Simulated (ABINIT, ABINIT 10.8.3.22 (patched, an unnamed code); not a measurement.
# A GW run on NaMgF3 (Pm-3m) in ABINIT, with inputs changed

What do changed inputs do to GW on NaMgF3 (Pm-3m)?

Method: LDA and many-body steps on it, plane waves, in ABINIT 10.8.3.22 (patched build).

## 1. Starting point

The structure is cubic, space group Pm-3m (No. 221). Conventional cell: a = 3.951 Å, b = 3.951 Å, c = 3.951 Å, α = 90.00°, β = 90.00°, γ = 90.00°. Nearest to Na lie 12 F at 2.79 Å. Nearest to Mg lie 6 F at 1.98 Å. F has 2 Mg at 1.98 Å and 4 Na at 2.79 Å nearest. Farther neighbours and most contacts between anions are not listed.

The cell and positions are those that the Materials Project relaxed with its own functionals (PBE, PBE+U or r2SCAN), kept fixed.

## 2. Screening, 2×2×2 mesh, 60 bands, screening to 114.3 eV

This step: ABINIT 10.8.3.22 (patched build); RPA screening on LDA, plane waves, norm-conserving pseudopotentials.

The RPA dielectric matrix is built and inverted for each q.

The input, run.abi:

```
acell 3*1.0 Angstrom
rprim 
  3.950839000000 0.000000000000 0.000000000000
  0.000000000000 3.950839000000 0.000000000000
  0.000000000000 0.000000000000 3.950839000000
ntypat 3
znucl 11 12 9
natom 5
typat 1 2 3 3 3
xred 
  0.000000000000 0.000000000000 0.000000000000
  0.500000000000 0.500000000000 0.500000000000
  0.500000000000 0.500000000000 0.000000000000
  0.500000000000 0.000000000000 0.500000000000
  0.000000000000 0.500000000000 0.500000000000
pp_dirpath "pseudos"
pseudos "Na.upf, Mg.upf, F.upf"
ecut 38
ngkpt 2 2 2
nshiftk 1
shiftk 0 0 0
kptopt 1
chksymbreak 0
istwfk *1
occopt 1
irdwfk 1
optdriver 3
nband 60
ecuteps 4.2
inclvkb 2
awtr 1
symchi 1
indata_prefix "in"
outdata_prefix "out"
tmpdata_prefix "tmp"
```

The run is started by

```
abinit run.abi > log
```

Log:

```text
.Version 10.8.3.22 of ABINIT. v10.8.2 released Aug 2026.

 Symmetries : space group Pm -3 m (#221); Bravais cP (primitive cubic)
[... echo of the input left out ...]
== DATASET  1 ==================================================================
-   mpi_nproc: 1, omp_nthreads: -1 (-1 if OMP is not activated)

--- !DatasetInfo
iteration_state: {dtset: 1, }
dimensions: {natom: 5, nkpt: 4, mband: 60, nsppol: 1, nspinor: 1, nspden: 1, mpw: 4700, }
cutoff_energies: {ecut:  38.0, pawecutdg:  -1.0, }
electrons: {nelect:   4.00000000E+01, charge:   0.00000000E+00, occopt:   1.00000000E+00, tsmear:   1.00000000E-02, }

 SCREENING: Calculation of the susceptibility and dielectric matrices

 Based on a program developped by R.W. Godby, V. Olevano, G. Onida, and L. Reining.
 Incorporated in ABINIT by V. Olevano, G.-M. Rignanese, and M. Torrent.
.Using double precision arithmetic ; gwpc =  8

[... cell and pseudopotentials left out ...]
--------------------------------------------------------------------------------

 ==== K-mesh for the wavefunctions ====
 Number of points in the irreducible wedge :     4
[... list of points left out ...]
 Together with 48 symmetry operations and time-reversal symmetry
 yields     8 points in the full Brillouin Zone.

 ==== Q-mesh for the screening function ====
 Number of points in the irreducible wedge :     4
[... list of points left out ...]
 Together with 48 symmetry operations and time-reversal symmetry
 yields     8 points in the full Brillouin Zone.

 setmesh: FFT mesh size selected  =    27x   27x   27
          total number of points  =        19683

 vcoul_init : cutoff-mode = AUXILIARY_FUNCTION
 q-points for optical limit:   1
     1)      0.000010    0.000020    0.000030

- screening: taking advantage of time-reversal symmetry
- Maximum band index for partially occupied states nbvw = 20
- Remaining bands to be divided among processors   nbcw = 40
- Number of bands treated by each node ~40

 Number of electrons calculated from density =   40.0000; Expected =   40.0000
 average of density, n =  0.096116
 r_s =    1.3543
 omega_plasma =   29.9057 [eV]

 calculating chi0 at frequencies [eV] :
  1    0.000000E+00    0.000000E+00
  2    0.000000E+00    2.990565E+01

--------------------------------------------------------------------------------
  q-point number  1        q = ( 0.000000, 0.000000, 0.000000) [r.l.u.]
--------------------------------------------------------------------------------
[... chi0 elements left out ...]
 For q-point:  0.000010 0.000020 0.000030
  dielectric constant =   1.9437
  dielectric constant without local fields =   2.0265

  Average fulfillment of the sum rule on Im[epsilon] for q-point    1 :     26.26  [%]
[... wings left out ...]
  q-point number  2        q = ( 0.500000, 0.000000, 0.000000) [r.l.u.]
--------------------------------------------------------------------------------
[... chi0 elements left out ...]
  Average fulfillment of the sum rule on Im[epsilon] for q-point    2 :     33.29  [%]

 [... 2 further q-points ...]
```

Wall time 11 s (1 MPI rank of Arm Neoverse V2, shared host); peak memory 0.21 GiB.

Numbers from this step:

| Property | Result |
| --- | --- |
| ε∞ with local fields, on this mesh, along the program's q direction | 1.944 |
| the same without local fields | 2.026 |
| plasma frequency | 29.91 eV |
| plane waves in the screening matrix | 171 |

Local fields lower ε∞ by 4 %. On a Γ-centred mesh this coarse the value itself is usually too large, while a short band sum pulls it down.

## 3. Base

The self-energy is evaluated for the states that the input lists, and the levels follow from it, in one-shot runs by the linearised quasiparticle equation.

This step: G0W0 on LDA, plane waves, norm-conserving pseudopotentials.

Edit run.abi of step 2 so:

```diff
@@ -26,8 +26,17 @@
 irdwfk 1
-optdriver 3
+optdriver 4
 nband 60
+gwcalctyp 0
+ecutsigx 38
+symsigma 1
+nkptgw 2
+kptgw 
+  0.5000000000 0.5000000000 0.5000000000
+  0.0000000000 0.0000000000 0.0000000000
+bdgw 
+  18 24
+  18 22
 ecuteps 4.2
-inclvkb 2
-awtr 1
-symchi 1
+irdscr 1
+ppmodel 1
 indata_prefix "in"
```

The run is started by

```
abinit run.abi > log
```

Log:

```text
.Version 10.8.3.22 of ABINIT. v10.8.2 released Aug 2026.

 Symmetries : space group Pm -3 m (#221); Bravais cP (primitive cubic)
[... echo of the input left out ...]
== DATASET  1 ==================================================================
-   mpi_nproc: 1, omp_nthreads: -1 (-1 if OMP is not activated)

--- !DatasetInfo
iteration_state: {dtset: 1, }
dimensions: {natom: 5, nkpt: 4, mband: 60, nsppol: 1, nspinor: 1, nspden: 1, mpw: 4700, }
cutoff_energies: {ecut:  38.0, pawecutdg:  -1.0, }
electrons: {nelect:   4.00000000E+01, charge:   0.00000000E+00, occopt:   1.00000000E+00, tsmear:   1.00000000E-02, }

 SIGMA: Calculation of the GW corrections

 Based on a program developped by R.W. Godby, V. Olevano, G. Onida, and L. Reining.
 Incorporated in ABINIT by V. Olevano, G.-M. Rignanese, and M. Torrent.
.Using double precision arithmetic ; gwpc =  8

[... cell and pseudopotentials left out ...]
--------------------------------------------------------------------------------

 ==== K-mesh for the wavefunctions ====
 Number of points in the irreducible wedge :     4
[... list of points left out ...]
 Together with 48 symmetry operations and time-reversal symmetry
 yields     8 points in the full Brillouin Zone.

 ==== Q-mesh for screening function ====
 Number of points in the irreducible wedge :     4
[... list of points left out ...]
 Together with 48 symmetry operations and time-reversal symmetry
 yields     8 points in the full Brillouin Zone.

 vcoul_init : cutoff-mode = AUXILIARY_FUNCTION
 q-points for optical limit:   1
     1)      0.000010    0.000020    0.000030
 setmesh: FFT mesh size selected  =    45x   45x   45
          total number of points  =        91125

 Number of electrons calculated from density =   40.0000; Expected =   40.0000
 average of density, n =  0.096116
 r_s =    1.3543
 omega_plasma =   29.9057 [eV]

 === KS Band Gaps ===
  >>>> For spin  1
   Minimum direct gap =   6.1069 [eV], located at k-point      :   0.0000  0.0000  0.0000
   Fundamental gap    =   5.6505 [eV], Top of valence bands at :   0.5000  0.5000  0.5000
                                       Bottom of conduction at :   0.0000  0.0000  0.0000
 SIGMA fundamental parameters:
 PLASMON POLE MODEL  1
 number of plane-waves for SigmaX                 4697
 number of plane-waves for SigmaC and W            171
 number of plane-waves for wavefunctions          4697
 number of bands                                    60
 number of independent spin polarizations            1
 number of spinorial components                      1
 number of k-points in IBZ                           4
 number of q-points in IBZ                           4
 number of symmetry operations                      48
 number of k-points in BZ                            8
 number of q-points in BZ                            8
 number of frequencies for dSigma/dE                 9
 frequency step for dSigma/dE [eV]                0.25
 number of omega for Sigma on real axis              0
 max omega for Sigma on real axis  [eV]           0.00
 zcut for avoiding poles [eV]                     0.10

 EPSILON^-1 parameters (SCR file):
 dimension of the eps^-1 matrix on file            171
 dimension of the eps^-1 matrix used               171
 number of plane-waves for wavefunctions          4697
 number of bands                                    60
 number of q-points in IBZ                           4
 number of frequencies                               2
 number of real frequencies                          1
 number of imag frequencies                          1

 matrix elements of self-energy operator (all in [eV])

 Perturbative Calculation

--- !SelfEnergy_ee
iteration_state: {dtset: 1, }
kpoint     : [   0.500,    0.500,    0.500, ]
spin       : 1
KS_gap     :    9.965
QP_gap     :   14.701
Delta_QP_KS:    4.736
data: !SigmaeeData |
     Band     E0 <VxcDFT>   SigX SigC(E0)      Z dSigC/dE  Sig(E)    E-E0       E
       18  -1.120 -22.707 -30.255   4.935   0.821  -0.217 -24.854  -2.147  -3.267
       19  -1.120 -22.707 -30.255   4.935   0.821  -0.217 -24.854  -2.147  -3.267
       20  -1.120 -22.707 -30.255   4.935   0.821  -0.217 -24.854  -2.147  -3.267
       21   8.845  -8.476  -3.052  -2.566   0.906  -0.104  -5.887   2.589  11.434
       22  11.369 -10.675  -4.721  -2.708   0.895  -0.117  -7.770   2.905  14.274
       23  11.369 -10.675  -4.721  -2.708   0.895  -0.117  -7.770   2.905  14.274
[...]
--- !SelfEnergy_ee
iteration_state: {dtset: 1, }
kpoint     : [   0.000,    0.000,    0.000, ]
spin       : 1
KS_gap     :    6.107
QP_gap     :   10.615
Delta_QP_KS:    4.508
data: !SigmaeeData |
     Band     E0 <VxcDFT>   SigX SigC(E0)      Z dSigC/dE  Sig(E)    E-E0       E
[...]
20  -1.576 -22.397 -29.913   4.860   0.823  -0.215 -24.583  -2.186  -3.763
       21   4.530 -10.163  -5.208  -2.377   0.901  -0.110  -7.840   2.322   6.853
       22  11.776 -12.005  -5.502  -2.811   0.897  -0.115  -8.695   3.310  15.086

== END DATASET(S) ==============================================================
================================================================================

 -outvars: echo values of variables after computation  --------
           etotal      0.0000000000E+00
            nband          60
             nkpt           4
          spgroup         221
 [... the other variables as echoed above ...]

 Calculation completed.
```

Elapsed: 6.5 s, on 1 MPI rank; peak memory 0.25 GiB.

Numbers from this step:

| Item | Value |
| --- | --- |
| G0W0 gap on the points computed | 10.12 eV |
| starting gap on the mesh | 5.650 eV |
| k of the valence top | 0.5, 0.5, 0.5 |
| k of the conduction bottom | 0, 0, 0 |
| Z at the valence top | 0.821 |
| Z at the conduction bottom | 0.901 |
| least direct G0W0 gap on the computed points | 10.62 eV |

The gap on the mesh goes from 5.65 eV to 10.12 eV, a correction of +4.47 eV.

## 4. Scissors in G

Edit run.abi of step 3 so:

```diff
@@ -41,2 +41,3 @@
 ppmodel 1
+mbpt_sciss 0.5 eV
 indata_prefix "in"
```

The run is started by

```
abinit run.abi > log
```

Log:

```text
.Version 10.8.3.22 of ABINIT. v10.8.2 released Aug 2026.

 Symmetries : space group Pm -3 m (#221); Bravais cP (primitive cubic)
[... echo of the input left out ...]
== DATASET  1 ==================================================================
-   mpi_nproc: 1, omp_nthreads: -1 (-1 if OMP is not activated)

--- !DatasetInfo
iteration_state: {dtset: 1, }
dimensions: {natom: 5, nkpt: 4, mband: 60, nsppol: 1, nspinor: 1, nspden: 1, mpw: 4700, }
cutoff_energies: {ecut:  38.0, pawecutdg:  -1.0, }
electrons: {nelect:   4.00000000E+01, charge:   0.00000000E+00, occopt:   1.00000000E+00, tsmear:   1.00000000E-02, }

 SIGMA: Calculation of the GW corrections

 Based on a program developped by R.W. Godby, V. Olevano, G. Onida, and L. Reining.
 Incorporated in ABINIT by V. Olevano, G.-M. Rignanese, and M. Torrent.
.Using double precision arithmetic ; gwpc =  8

[... cell and pseudopotentials left out ...]
--------------------------------------------------------------------------------

 ==== K-mesh for the wavefunctions ====
 Number of points in the irreducible wedge :     4
[... list of points left out ...]
 Together with 48 symmetry operations and time-reversal symmetry
 yields     8 points in the full Brillouin Zone.

 ==== Q-mesh for screening function ====
 Number of points in the irreducible wedge :     4
[... list of points left out ...]
 Together with 48 symmetry operations and time-reversal symmetry
 yields     8 points in the full Brillouin Zone.

 vcoul_init : cutoff-mode = AUXILIARY_FUNCTION
 q-points for optical limit:   1
     1)      0.000010    0.000020    0.000030
 setmesh: FFT mesh size selected  =    45x   45x   45
          total number of points  =        91125

 Number of electrons calculated from density =   40.0000; Expected =   40.0000
[...]
max omega for Sigma on real axis  [eV]           0.00
 zcut for avoiding poles [eV]                     0.10
 scissor energy [eV]                              0.50

 EPSILON^-1 parameters (SCR file):
 dimension of the eps^-1 matrix on file            171
 dimension of the eps^-1 matrix used               171
 number of plane-waves for wavefunctions          4697
 number of bands                                    60
 number of q-points in IBZ                           4
 number of frequencies                               2
 number of real frequencies                          1
 number of imag frequencies                          1

 matrix elements of self-energy operator (all in [eV])

 Perturbative Calculation

--- !SelfEnergy_ee
iteration_state: {dtset: 1, }
kpoint     : [   0.500,    0.500,    0.500, ]
spin       : 1
KS_gap     :    9.965
QP_gap     :   14.741
Delta_QP_KS:    4.776
data: !SigmaeeData |
     Band     E0 <VxcDFT>   SigX SigC(E0)      Z dSigC/dE  Sig(E)    E-E0       E
       18  -1.120 -22.707 -30.255   4.943   0.822  -0.217 -24.848  -2.141  -3.261
       19  -1.120 -22.707 -30.255   4.943   0.822  -0.217 -24.848  -2.141  -3.261
       20  -1.120 -22.707 -30.255   4.943   0.822  -0.217 -24.848  -2.141  -3.261
[...]
--- !SelfEnergy_ee
iteration_state: {dtset: 1, }
kpoint     : [   0.000,    0.000,    0.000, ]
spin       : 1
KS_gap     :    6.107
QP_gap     :   10.655
Delta_QP_KS:    4.548
data: !SigmaeeData |
     Band     E0 <VxcDFT>   SigX SigC(E0)      Z dSigC/dE  Sig(E)    E-E0       E
[...]
21   4.530 -10.163  -5.208  -2.382   0.901  -0.110  -7.795   2.368   6.898
       22  11.776 -12.005  -5.502  -2.814   0.897  -0.115  -8.645   3.360  15.136

== END DATASET(S) ==============================================================
================================================================================

 -outvars: echo values of variables after computation  --------
           etotal      0.0000000000E+00
            nband          60
             nkpt           4
          spgroup         221
 [... the other variables as echoed above ...]

 Calculation completed.
```

Run time: 6.5 s. Hardware: 1 MPI rank; peak memory 0.25 GiB.

Numbers from this step:

* G0W0 gap on the points computed: 10.16 eV
* starting gap on the mesh: 5.650 eV
* k of the valence top: 0.5, 0.5, 0.5
* k of the conduction bottom: 0, 0, 0
* Z at the valence top: 0.822
* Z at the conduction bottom: 0.901
* least direct G0W0 gap on the computed points: 10.65 eV

## 5. More bands than the file holds

Edit run.abi of step 4 so:

```diff
@@ -27,3 +27,3 @@
 optdriver 4
-nband 60
+nband 360
 gwcalctyp 0
@@ -41,3 +41,2 @@
 ppmodel 1
-mbpt_sciss 0.5 eV
 indata_prefix "in"
```

The run is started by

```
abinit run.abi > log
```

Log:

```text
.Version 10.8.3.22 of ABINIT. v10.8.2 released Aug 2026.

 Symmetries : space group Pm -3 m (#221); Bravais cP (primitive cubic)
================================================================================
 Values of the parameters that define the memory need of the present run
     intxc =       0    ionmov =       0      iscf =       7    lmnmax =       5
     lnmax =       5     mgfft =      45  mpssoang =       3    mqgrid =    3001
     natom =       5  nloc_mem =       1    nspden =       1   nspinor =       1
    nsppol =       1      nsym =      48    n1xccc =    2501    ntypat =       3
    occopt =       1   xclevel =       1
-    mband =         360        mffmem =           1         mkmem =           4
       mpw =        4700          nfft =       91125          nkpt =           4
================================================================================
  Rough estimation (10% accuracy) of disk space for files :
================================================================================

--------------------------------------------------------------------------------
------------- Echo of variables that govern the present computation ------------
--------------------------------------------------------------------------------
 -outvars: echo values of preprocessed input variables --------
            acell      1.8897261259E+00  1.8897261259E+00  1.8897261259E+00 Bohr

             bdgw          18      24      18      22
      chksymbreak           0
             ecut      3.80000000E+01 Hartree
          ecuteps      4.20000000E+00 Hartree
         ecutsigx      3.80000000E+01 Hartree
          ecutwfn      3.80000000E+01 Hartree
-          fftalg         112
           irdscr           1
           irdwfk           1

[...]
.Using double precision arithmetic ; gwpc =  8

 Real(R)+Recip(G) space primitive vectors, cartesian coordinates (Bohr,Bohr^-1):
 R(1)=  7.4660037  0.0000000  0.0000000  G(1)=  0.1339405  0.0000000  0.0000000
 R(2)=  0.0000000  7.4660037  0.0000000  G(2)=  0.0000000  0.1339405  0.0000000
 R(3)=  0.0000000  0.0000000  7.4660037  G(3)=  0.0000000  0.0000000  0.1339405
 Unit cell volume ucvol=  4.1616409E+02 bohr^3
 Angles (23,13,12)=  9.00000000E+01  9.00000000E+01  9.00000000E+01 degrees

--- Pseudopotential description ------------------------------------------------
- Na Generated using ONCVPSP code by D. R. Hamann
- 11.00000   9.00000  180309                  znucl, zion, pspdat
12 -1012 1 -1 1968                            pspcod,pspxc,lmax,lloc,mmax
     nproj     2     2     0
  pspatm : epsatm=    9.37365322
         --- l  ekb(1:nproj) -->
[...]
pspatm: atomic psp has been read  and splines computed

- Mg Generated using ONCVPSP code by D. R. Hamann
- 12.00000  10.00000  180309                  znucl, zion, pspdat
12 -1012 1 -1 1510                            pspcod,pspxc,lmax,lloc,mmax
     nproj     2     2     0
  pspatm : epsatm=    9.23542517
         --- l  ekb(1:nproj) -->
[...]
pspatm: atomic psp has been read  and splines computed

- F Generated using ONCVPSP code by D. R. Hamann
-  9.00000   7.00000  201202                  znucl, zion, pspdat
12 -1012 2 -1 824                             pspcod,pspxc,lmax,lloc,mmax
     nproj     2     2     1
  pspatm : epsatm=    4.94580260
         --- l  ekb(1:nproj) -->
             0    6.487052    1.061847
             1   -4.029087   -1.312559
             2   -2.364936
 pspatm: atomic psp has been read  and splines computed

   1.33785945E+03                                ecore*ucvol(ha*bohr**3)
--------------------------------------------------------------------------------

--- !ERROR
message: |
    Number of bands stored WFK file is less than required.
    WFK mband: 132, self-energy nband: 360

--- from the log ---
Number of bands stored WFK file is less than required.
    WFK mband: 132, self-energy nband: 360
```

It took 1.5 s on 1 MPI rank; peak memory 0.05 GiB.

The run stopped with an error after 1.5 s.

The program's words: Number of bands stored WFK file is less than required. WFK mband: 132, self-energy nband: 360

The fault put into this input: more bands than the file holds.

## 6. Side by side

Times are wall times on 1 MPI rank of Arm Neoverse V2, shared host, good to a factor of about two. A run's time includes the screening step that it read.

```csv
run,mesh,bands,screening cutoff (eV),DFT gap (eV),gap on the mesh (eV),direct (eV),ε∞ used,time
base,2×2×2,60,114.3,5.650,10.120,10.616,1.94,18 s
scissors in G,2×2×2,60,114.3,5.650,10.159,10.655,1.94,18 s
```

## 7. Summary of results

```yaml
base: 10.120 eV
scissors_in_g: 10.159 eV
known_limits: not at the basis limit; coarse k mesh
```

In words: Scissors in G: +0.039 eV against base (keys changed: mbpt_sciss). Bands and cutoff are finite, so the gap is not at the basis limit. The miss can reach some tenths of an eV and take either sign; the mesh is an error of its own. In the G0W0 runs levels were corrected at 2 k points alone, so a gap called «on the mesh» is the least over those, and an edge elsewhere would be missed. The 2×2×2 mesh is coarse for this cell, which bears on the long-range parts of exchange and screening. This is the ideal cubic cell; many perovskites, halides above all, are cubic only on average, and local tilts or off-centring can widen the gap.

[Paths, hosts, dates, memory and timing lines, banners, echoed tables and standing remarks are left out of the program output.]

[Logs are printed without paths, hosts, clocks, repeated set-up lines and the standing remarks that a program may print on its own settings, such as how far it seeks lower states.]

[Runs of the session that timed out or met a known fault of the program may be left out.]

[Hosts, paths, dates, database ids (printed as entryN), source tags and the programs' standing remarks are cut or masked in the printed files.]

[G0W0 gaps are taken among the corrected bands and points alone; a level outside them can change the order at an edge.]

[Where the unnamed code stands beside ABINIT at settings called matched, ABINIT's density can come from a denser mesh and the files from another edition; pairs whose starting gaps differed by over 0.03 eV were left out, so agreement reads better than it is.]
